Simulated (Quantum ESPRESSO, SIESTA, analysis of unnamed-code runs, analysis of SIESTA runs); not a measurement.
# V_H in MgH2 (P4_2/mnm): how far do the levels depend on the basis, the mesh and the program? (SIESTA and Quantum ESPRESSO), part 4 of 6

Question: at which Fermi levels does V_H in MgH2 (P4_2/mnm) change its charge, and how much of the answer depends on the basis, the mesh and the program? The model is a cell of 72 host atoms with 1 H taken out.

SIESTA and Quantum ESPRESSO ; SIESTA numerical-orbital DFT, PBEsol, DZP basis, PseudoDojo 0.4.1 potentials converted to PSML; charged supercells in a uniform background, point-charge correction with alignment at far sites.

So far. Step 7 (SIESTA, PBEsol, DZP, mesh 300 Ry, energy shift 0.002 …): Against the first level the gap goes from 3.26 to 3.23 eV, and the level that moves most, (0/−1), from 2.72 to 2.67 eV.

## Step 8: SIESTA, PBEsol, SZP, mesh 300 Ry, energy shift 0.005 Ry, with orbitals at the vacancy, k = ¼

Level of this step: SIESTA numerical-orbital DFT, PBEsol, SZP basis, PseudoDojo 0.4.1 potentials converted to PSML; single point of a defect supercell at fixed charge in a uniform background (SIESTA).

The basis is cut down to SZP on the same structures. It is cheaper, and shows which numbers a minimal description loses first.

File defect.fdf:

```
SystemName                      Mg24H47
SystemLabel                     defect
NumberOfSpecies                 3
NumberOfAtoms                   72
%block ChemicalSpeciesLabel
  1   12 Mg
  2    1 H
  3   -1 H_ghost
%endblock ChemicalSpeciesLabel
LatticeConstant                 1.0 Ang
%block LatticeVectors
     8.974648000     0.000000000     0.000000000
     0.000000000     8.974648000     0.000000000
     0.000000000     0.000000000     9.254490000
%endblock LatticeVectors
AtomicCoordinatesFormat         Fractional
%block AtomicCoordinatesAndAtomicSpecies
     0.249709069     0.249369112     0.167362545  1
    -0.001197373     0.001057980    -0.000012318  1
     0.346848812     0.346277425     0.000454482  2
[... 6 atom lines left out ...]
     0.403542958     0.098263353     0.499746718  2
[... 15 atom lines left out ...]
     0.000442134     0.500835799     0.331698775  1
[... 21 atom lines left out ...]
     0.748856668     0.251267905     0.831872205  1
[... 13 atom lines left out ...]
     0.846460719     0.849231524     0.333704613  2
[... 5 atom lines left out ...]
     0.847972310     0.847904118     0.666057233  2
[... 2 atom lines left out ...]
     0.600403604     0.905303584     0.834822989  2
     0.402690445     0.597309555     0.500000000  3
%endblock AtomicCoordinatesAndAtomicSpecies
%block kgrid.MonkhorstPack
    1   0   0  0.25
    0   1   0  0.25
    0   0   1  0.25
%endblock kgrid.MonkhorstPack
XC.Functional                   GGA
XC.Authors                      PBEsol
PAO.BasisSize                   SZP
PAO.EnergyShift                 0.005 Ry
Mesh.Cutoff                     300 Ry
NetCharge                       -1.0
OccupationFunction              FD
ElectronicTemperature           0.01 eV
MaxSCFIterations                150
SCF.MustConverge                true
SCF.Mixer.Method                Pulay
SCF.Mixer.Weight                0.2
SCF.Mixer.History               10
SCF.DM.Tolerance                1.0e-4
SCF.H.Tolerance                 1.0e-3 eV
WriteForces                     true
Charge.Mulliken                 end
SaveRho                         true
SaveElectrostaticPotential      true
Charge.Hirshfeld                end
Charge.Voronoi                  end
```

The run is started by

```
OMP_NUM_THREADS=1 siesta defect.fdf > defect.out
```

What it wrote:

```text
Version         : 5.4.2

                           ***********************
                           *  WELCOME TO SIESTA  *
                           ***********************

[...]
reinit: Reading from file defect.fdf

reinit: -----------------------------------------------------------------------
reinit: System Name: Mg24H47
reinit: -----------------------------------------------------------------------
reinit: System Label: defect
reinit: -----------------------------------------------------------------------

initatom: Reading input for the pseudopotentials and atomic orbitals ----------
Species number:   1 Atomic number:   12 Label: Mg
Species number:   2 Atomic number:    1 Label: H
Species number:   3 Atomic number:   -1 Label: H_ghost (floating PAOs)

[... pseudopotential checks and orbital generation ...]

prinput: Basis input

PAO.BasisType split

%block ChemicalSpeciesLabel
    1   12 Mg                      # Species index, atomic number, species label
    2    1 H                       # Species index, atomic number, species label
    3   -1 H_ghost                 # Species index, atomic number, species label
%endblock ChemicalSpeciesLabel

%block PAO.Basis                 # Define Basis set
# WARNING: This information might be incomplete!
Mg                    4                    # Species label, number of l-shells
 n=2   0   1                         # n, l, Nzeta
   2.491
   1.000
 n=3   0   1                         # n, l, Nzeta
   7.764
[...]
n=2   1   1                         # n, l, Nzeta
[...]
n=3   1   1                         # n, l, Nzeta
[...]
H                     1                    # Species label, number of l-shells
[...]
2   -0.018608    0.023948    0.001911
     3   -0.003957   -0.008636   -0.006988
[...]
71   -0.014269    0.002647   -0.001977
    72    0.005720   -0.005158    0.000173
   Tot    0.077457   -0.040912    0.030910
   Max    0.033693
   Res    0.010656    sqrt( Sum f_i^2 / 3N )
   Max    0.033693    constrained
[...]
Stress tensor Voigt[x,y,z,yz,xz,xy] (kbar):        7.15        7.17        0.40       -0.07       -0.09       -0.27
(Free)E + p*V (eV/cell)   -39461.3728
Target enthalpy (eV/cell)   -39459.0901
[...]
siesta: Final energy (eV):
siesta:  Band Struct. =  -11670.772513
siesta:       Kinetic =   22714.371580
siesta:       Hartree =   14928.510835
siesta:         Exch. =   -5176.068567
siesta:         Corr. =    -348.544505
siesta:   Exch.-corr. =   -5524.613072
siesta:  Ion-electron =  -57028.100076
siesta:       Ion-ion =  -14549.259335
siesta:         Total =  -39459.090068
siesta:         Fermi =      -3.338675
[...]
siesta: Stress tensor (static) (eV/Ang**3):
siesta:     0.004462   -0.000169   -0.000054
siesta:    -0.000169    0.004478   -0.000046
siesta:    -0.000054   -0.000046    0.000247
[...]
siesta: Cell volume =        745.396481 Ang**3
[...]
siesta: Pressure (static):
siesta:                Solid            Molecule  Units
siesta:          -0.00003335         -0.00004014  Ry/Bohr**3
siesta:          -0.00306240         -0.00368550  eV/Ang**3
siesta:          -4.90651105         -5.90481427  kBar
[...]
mulliken: Qtot =      288.000

Mulliken Atomic Populations:
Atom #   charge [q] valence [e]  Species
     1     0.964170    9.035830  Mg
     2     0.961344    9.038656  Mg
     3    -0.494343    1.494343  H
     4    -0.496831    1.496831  H
     5    -0.494074    1.494074  H
[...]
7     0.975927    9.024073  Mg
[...]
66     0.963883    9.036117  Mg
    67     0.642926    9.357074  Mg
[...]
70    -0.496411    1.496411  H
    71    -0.495078    1.495078  H
    72     0.950068    0.049932  H_ghost
 Total    -0.000000

[...]
Job completed
```

On the kept structures the largest force at this level is 0.06 eV/Å, so they are close to rest here too.

By state, in eV; the first energy still holds the atoms taken out or put in:

| charge | moment (μB) | energy over the host, electrons at the valence top | point-charge term | potential shift at far sites | its spread | correction |
| --- | --- | --- | --- | --- | --- | --- |
| −1 | 0 | 19.383 | 0.213 | 0.064 | 0.063 | 0.149 |
| 0 | 1 | 16.854 | 0.000 | - | - | 0.000 |
| +1 | 0 | 14.269 | 0.213 | -0.009 | 0.092 | 0.204 |

Against the first level the gap goes from 3.26 to 3.25 eV, and the level that moves most, (0/−1), from 2.72 to 2.68 eV.

## Step 9: SIESTA, PBEsol, TZP, mesh 300 Ry, energy shift 0.005 Ry, with orbitals at the vacancy, k = ¼

The basis is enlarged to TZP on the same structures. If the levels stay put, the first basis was large enough for them.

defect.fdf: that of step 8 with these lines changed.

```diff
@@ -41,3 +41,3 @@
 XC.Authors                      PBEsol
-PAO.BasisSize                   SZP
+PAO.BasisSize                   TZP
 PAO.EnergyShift                 0.005 Ry
```

What it wrote:

```text
Version         : 5.4.2

                           ***********************
                           *  WELCOME TO SIESTA  *
                           ***********************

[...]
reinit: Reading from file defect.fdf

reinit: -----------------------------------------------------------------------
reinit: System Name: Mg24H47
reinit: -----------------------------------------------------------------------
reinit: System Label: defect
reinit: -----------------------------------------------------------------------

initatom: Reading input for the pseudopotentials and atomic orbitals ----------
Species number:   1 Atomic number:   12 Label: Mg
Species number:   2 Atomic number:    1 Label: H
Species number:   3 Atomic number:   -1 Label: H_ghost (floating PAOs)

[... pseudopotential checks and orbital generation ...]

prinput: Basis input

PAO.BasisType split

%block ChemicalSpeciesLabel
    1   12 Mg                      # Species index, atomic number, species label
    2    1 H                       # Species index, atomic number, species label
    3   -1 H_ghost                 # Species index, atomic number, species label
%endblock ChemicalSpeciesLabel

%block PAO.Basis                 # Define Basis set
# WARNING: This information might be incomplete!
Mg                    4                    # Species label, number of l-shells
 n=2   0   1                         # n, l, Nzeta
   2.491
   1.000
 n=3   0   3                         # n, l, Nzeta
   7.764      5.512      6.204
   1.000      1.000      1.000
 n=2   1   1                         # n, l, Nzeta
   2.793
   1.000
 n=3   1   1                         # n, l, Nzeta
   7.764
   1.000
H                     1                    # Species label, number of l-shells
[...]
(Free)E + p*V (eV/cell)   -39466.8411
Target enthalpy (eV/cell)   -39462.8914
[...]
siesta: Final energy (eV):
siesta:  Band Struct. =  -11659.028418
siesta:       Kinetic =   22707.648208
siesta:       Hartree =   14944.061475
siesta:         Exch. =   -5175.886553
siesta:         Corr. =    -348.452752
siesta:   Exch.-corr. =   -5524.339305
siesta:  Ion-electron =  -57041.002441
siesta:       Ion-ion =  -14549.259335
siesta:         Total =  -39462.891398
siesta:         Fermi =      -3.455294
[...]
siesta: Atomic forces (eV/Ang):
siesta:      1    0.004313   -0.000193   -0.006059
siesta:      2   -0.008154    0.014382    0.001733
siesta:      3   -0.014828   -0.016480   -0.007181
[...]
siesta:     71   -0.019251    0.007862   -0.006319
siesta:     72    0.018736   -0.019049   -0.000338
siesta: ----------------------------------------
siesta:    Tot    0.078563   -0.041961    0.030787
[...]
siesta: Stress tensor (static) (eV/Ang**3):
siesta:     0.004638   -0.000414   -0.000394
siesta:    -0.000414    0.004655   -0.000382
siesta:    -0.000394   -0.000382    0.006603
[...]
siesta: Cell volume =        745.396481 Ang**3
[...]
siesta: Pressure (static):
siesta:                Solid            Molecule  Units
siesta:          -0.00005771         -0.00006123  Ry/Bohr**3
siesta:          -0.00529875         -0.00562180  eV/Ang**3
siesta:          -8.48953614         -9.00710952  kBar
[...]
mulliken: Qtot =      288.000

Mulliken Atomic Populations:
Atom #   charge [q] valence [e]  Species
     1     0.767239    9.232761  Mg
     2     0.736244    9.263756  Mg
     3    -0.393994    1.393994  H
     4    -0.389662    1.389662  H
     5    -0.393654    1.393654  H
[...]
7     0.764278    9.235722  Mg
[...]
66     0.767200    9.232800  Mg
    67     0.484477    9.515523  Mg
[...]
70    -0.386884    1.386884  H
    71    -0.382888    1.382888  H
    72     0.878020    0.121980  H_ghost
 Total     0.000000

[...]
Job completed
```

On the kept structures the largest force at this level is 0.06 eV/Å, so they are close to rest here too.

By state, in eV; the first energy still holds the atoms taken out or put in:

| charge | moment (μB) | energy over the host, electrons at the valence top | point-charge term | potential shift at far sites | its spread | correction |
| --- | --- | --- | --- | --- | --- | --- |
| −1 | 0 | 19.503 | 0.213 | 0.063 | 0.060 | 0.150 |
| 0 | 1 | 16.872 | 0.000 | - | - | 0.000 |
| +1 | 0 | 14.245 | 0.213 | -0.009 | 0.091 | 0.204 |

Against the first level the gap goes from 3.26 to 3.32 eV, and the level that moves most, (0/−1), from 2.72 to 2.78 eV.

## Step 10: SIESTA, PBEsol, DZP, mesh 300 Ry, energy shift 0.005 Ry, without orbitals at the vacancy, k = ¼

Basis functions at the vacant site are taken away. Electrons trapped in a vacancy have no atom to sit on, so a basis that only follows atoms may describe them poorly.

File defect.fdf:

```
SystemName                      Mg24H47
SystemLabel                     defect
NumberOfSpecies                 2
NumberOfAtoms                   71
%block ChemicalSpeciesLabel
  1   12 Mg
  2    1 H
%endblock ChemicalSpeciesLabel
LatticeConstant                 1.0 Ang
%block LatticeVectors
     8.974648000     0.000000000     0.000000000
     0.000000000     8.974648000     0.000000000
     0.000000000     0.000000000     9.254490000
%endblock LatticeVectors
AtomicCoordinatesFormat         Fractional
%block AtomicCoordinatesAndAtomicSpecies
     0.249709069     0.249369112     0.167362545  1
    -0.001197373     0.001057980    -0.000012318  1
[... 6 atom lines left out ...]
     0.348187472     0.342946487     0.329651229  2
[... 15 atom lines left out ...]
     0.272983965     0.727094143     0.499705116  1
[... 21 atom lines left out ...]
     0.598021003     0.398776866     0.499563671  2
[... 13 atom lines left out ...]
     0.489708677     0.510909620     0.341101238  1
[... 5 atom lines left out ...]
     0.489138404     0.510368652     0.658223414  1
[... 2 atom lines left out ...]
     0.656378167     0.652772677     0.669563207  2
     0.600403604     0.905303584     0.834822989  2
%endblock AtomicCoordinatesAndAtomicSpecies
%block kgrid.MonkhorstPack
    1   0   0  0.25
    0   1   0  0.25
    0   0   1  0.25
%endblock kgrid.MonkhorstPack
XC.Functional                   GGA
XC.Authors                      PBEsol
PAO.BasisSize                   DZP
PAO.EnergyShift                 0.005 Ry
Mesh.Cutoff                     300 Ry
NetCharge                       -1.0
OccupationFunction              FD
ElectronicTemperature           0.01 eV
MaxSCFIterations                150
SCF.MustConverge                true
SCF.Mixer.Method                Pulay
SCF.Mixer.Weight                0.2
SCF.Mixer.History               10
SCF.DM.Tolerance                1.0e-4
SCF.H.Tolerance                 1.0e-3 eV
WriteForces                     true
Charge.Mulliken                 end
SaveRho                         true
SaveElectrostaticPotential      true
Charge.Hirshfeld                end
Charge.Voronoi                  end
```

What it wrote:

```text
Version         : 5.4.2

                           ***********************
                           *  WELCOME TO SIESTA  *
                           ***********************

[...]
reinit: Reading from file defect.fdf

reinit: -----------------------------------------------------------------------
reinit: System Name: Mg24H47
reinit: -----------------------------------------------------------------------
reinit: System Label: defect
reinit: -----------------------------------------------------------------------

initatom: Reading input for the pseudopotentials and atomic orbitals ----------
Species number:   1 Atomic number:   12 Label: Mg
Species number:   2 Atomic number:    1 Label: H

[... pseudopotential checks and orbital generation ...]

prinput: Basis input

PAO.BasisType split

%block ChemicalSpeciesLabel
    1   12 Mg                      # Species index, atomic number, species label
    2    1 H                       # Species index, atomic number, species label
%endblock ChemicalSpeciesLabel

%block PAO.Basis                 # Define Basis set
# WARNING: This information might be incomplete!
Mg                    4                    # Species label, number of l-shells
 n=2   0   1                         # n, l, Nzeta
   2.491
   1.000
 n=3   0   2                         # n, l, Nzeta
   7.764      5.512
   1.000      1.000
 n=2   1   1                         # n, l, Nzeta
   2.793
   1.000
 n=3   1   1                         # n, l, Nzeta
   7.764
   1.000
H                     1                    # Species label, number of l-shells
 n=1   0   2 P   1                   # n, l, Nzeta, Polarization, NzetaPol
   5.796      3.744
   1.000      1.000
%endblock PAO.Basis

prinput: ----------------------------------------------------------------------

[...]
1    0.004205    0.001136   -0.007789
     2   -0.008908    0.014283    0.001956
     3    0.003920    0.001435   -0.007348
[...]
70    0.017437   -0.012909   -0.000732
    71   -0.005538   -0.006281   -0.004050
   Tot    0.078282   -0.041637    0.031547
   Max    0.033110
   Res    0.009604    sqrt( Sum f_i^2 / 3N )
   Max    0.033110    constrained
[...]
Stress tensor Voigt[x,y,z,yz,xz,xy] (kbar):        2.30        2.34        0.91       -0.42       -0.44       -0.99
(Free)E + p*V (eV/cell)   -39461.3990
Target enthalpy (eV/cell)   -39460.5370
[...]
siesta: Final energy (eV):
siesta:  Band Struct. =  -11663.976569
siesta:       Kinetic =   22709.198087
siesta:       Hartree =   14936.693723
siesta:         Exch. =   -5175.763404
siesta:         Corr. =    -348.475871
siesta:   Exch.-corr. =   -5524.239274
siesta:  Ion-electron =  -57032.930233
siesta:       Ion-ion =  -14549.259335
siesta:         Total =  -39460.537032
siesta:         Fermi =      -3.993223
[...]
siesta: Stress tensor (static) (eV/Ang**3):
siesta:     0.001438   -0.000617   -0.000272
siesta:    -0.000617    0.001461   -0.000264
siesta:    -0.000272   -0.000264    0.000570
[...]
siesta: Cell volume =        745.396481 Ang**3
[...]
siesta: Pressure (static):
siesta:                Solid            Molecule  Units
siesta:          -0.00001260         -0.00001652  Ry/Bohr**3
siesta:          -0.00115644         -0.00151638  eV/Ang**3
siesta:          -1.85282745         -2.42950347  kBar
[...]
mulliken: Qtot =      288.000

Mulliken Atomic Populations:
Atom #   charge [q] valence [e]  Species
     1     0.749929    9.250071  Mg
     2     0.728871    9.271129  Mg
     3    -0.383163    1.383163  H
     4    -0.384895    1.384895  H
     5    -0.381064    1.381064  H
[...]
7     0.747079    9.252921  Mg
[...]
66     0.749730    9.250270  Mg
    67     0.434280    9.565720  Mg
[...]
70    -0.380167    1.380167  H
    71    -0.380204    1.380204  H
 Total    -1.000000

[...]
Job completed
```

On the kept structures the largest force at this level is 0.05 eV/Å, so they are close to rest here too.

By state, in eV; the first energy still holds the atoms taken out or put in:

| charge | moment (μB) | energy over the host, electrons at the valence top | point-charge term | potential shift at far sites | its spread | correction |
| --- | --- | --- | --- | --- | --- | --- |
| −1 | 0 | 19.448 | 0.213 | 0.064 | 0.061 | 0.149 |
| 0 | 1 | 16.883 | 0.000 | - | - | 0.000 |
| +1 | 0 | 14.300 | 0.213 | -0.009 | 0.091 | 0.204 |

Against the first level the gap goes from 3.26 to 3.26 eV, and the level that moves most, (+1/0), from 2.37 to 2.38 eV.

(Part 4 of 6 ends here.)

[Logs are printed without paths, hosts, clocks, repeated set-up lines and the standing remarks that a program may print on its own settings, such as how far it seeks lower states.]

[Hosts, paths, dates, database ids (printed as entryN), source tags and the programs' standing remarks are cut or masked in the printed files.]

[For some hosts the program warned that the k-mesh of the response run may be too coarse for force constants and the static dielectric constant; such warnings are not shown here.]

[Charge tables in the logs are Mulliken or Hirshfeld populations, whose sizes and signs can differ; where basis functions stand at a vacancy, SIESTA counts their charge against the missing atom's valence.]

[In relaxation paths of CP2K, step 0 can be the structure after the first move, since the trajectory file begins there, and the last row can be the final structure solved once more.]

[This study's Quantum ESPRESSO runs used version 7.5.]
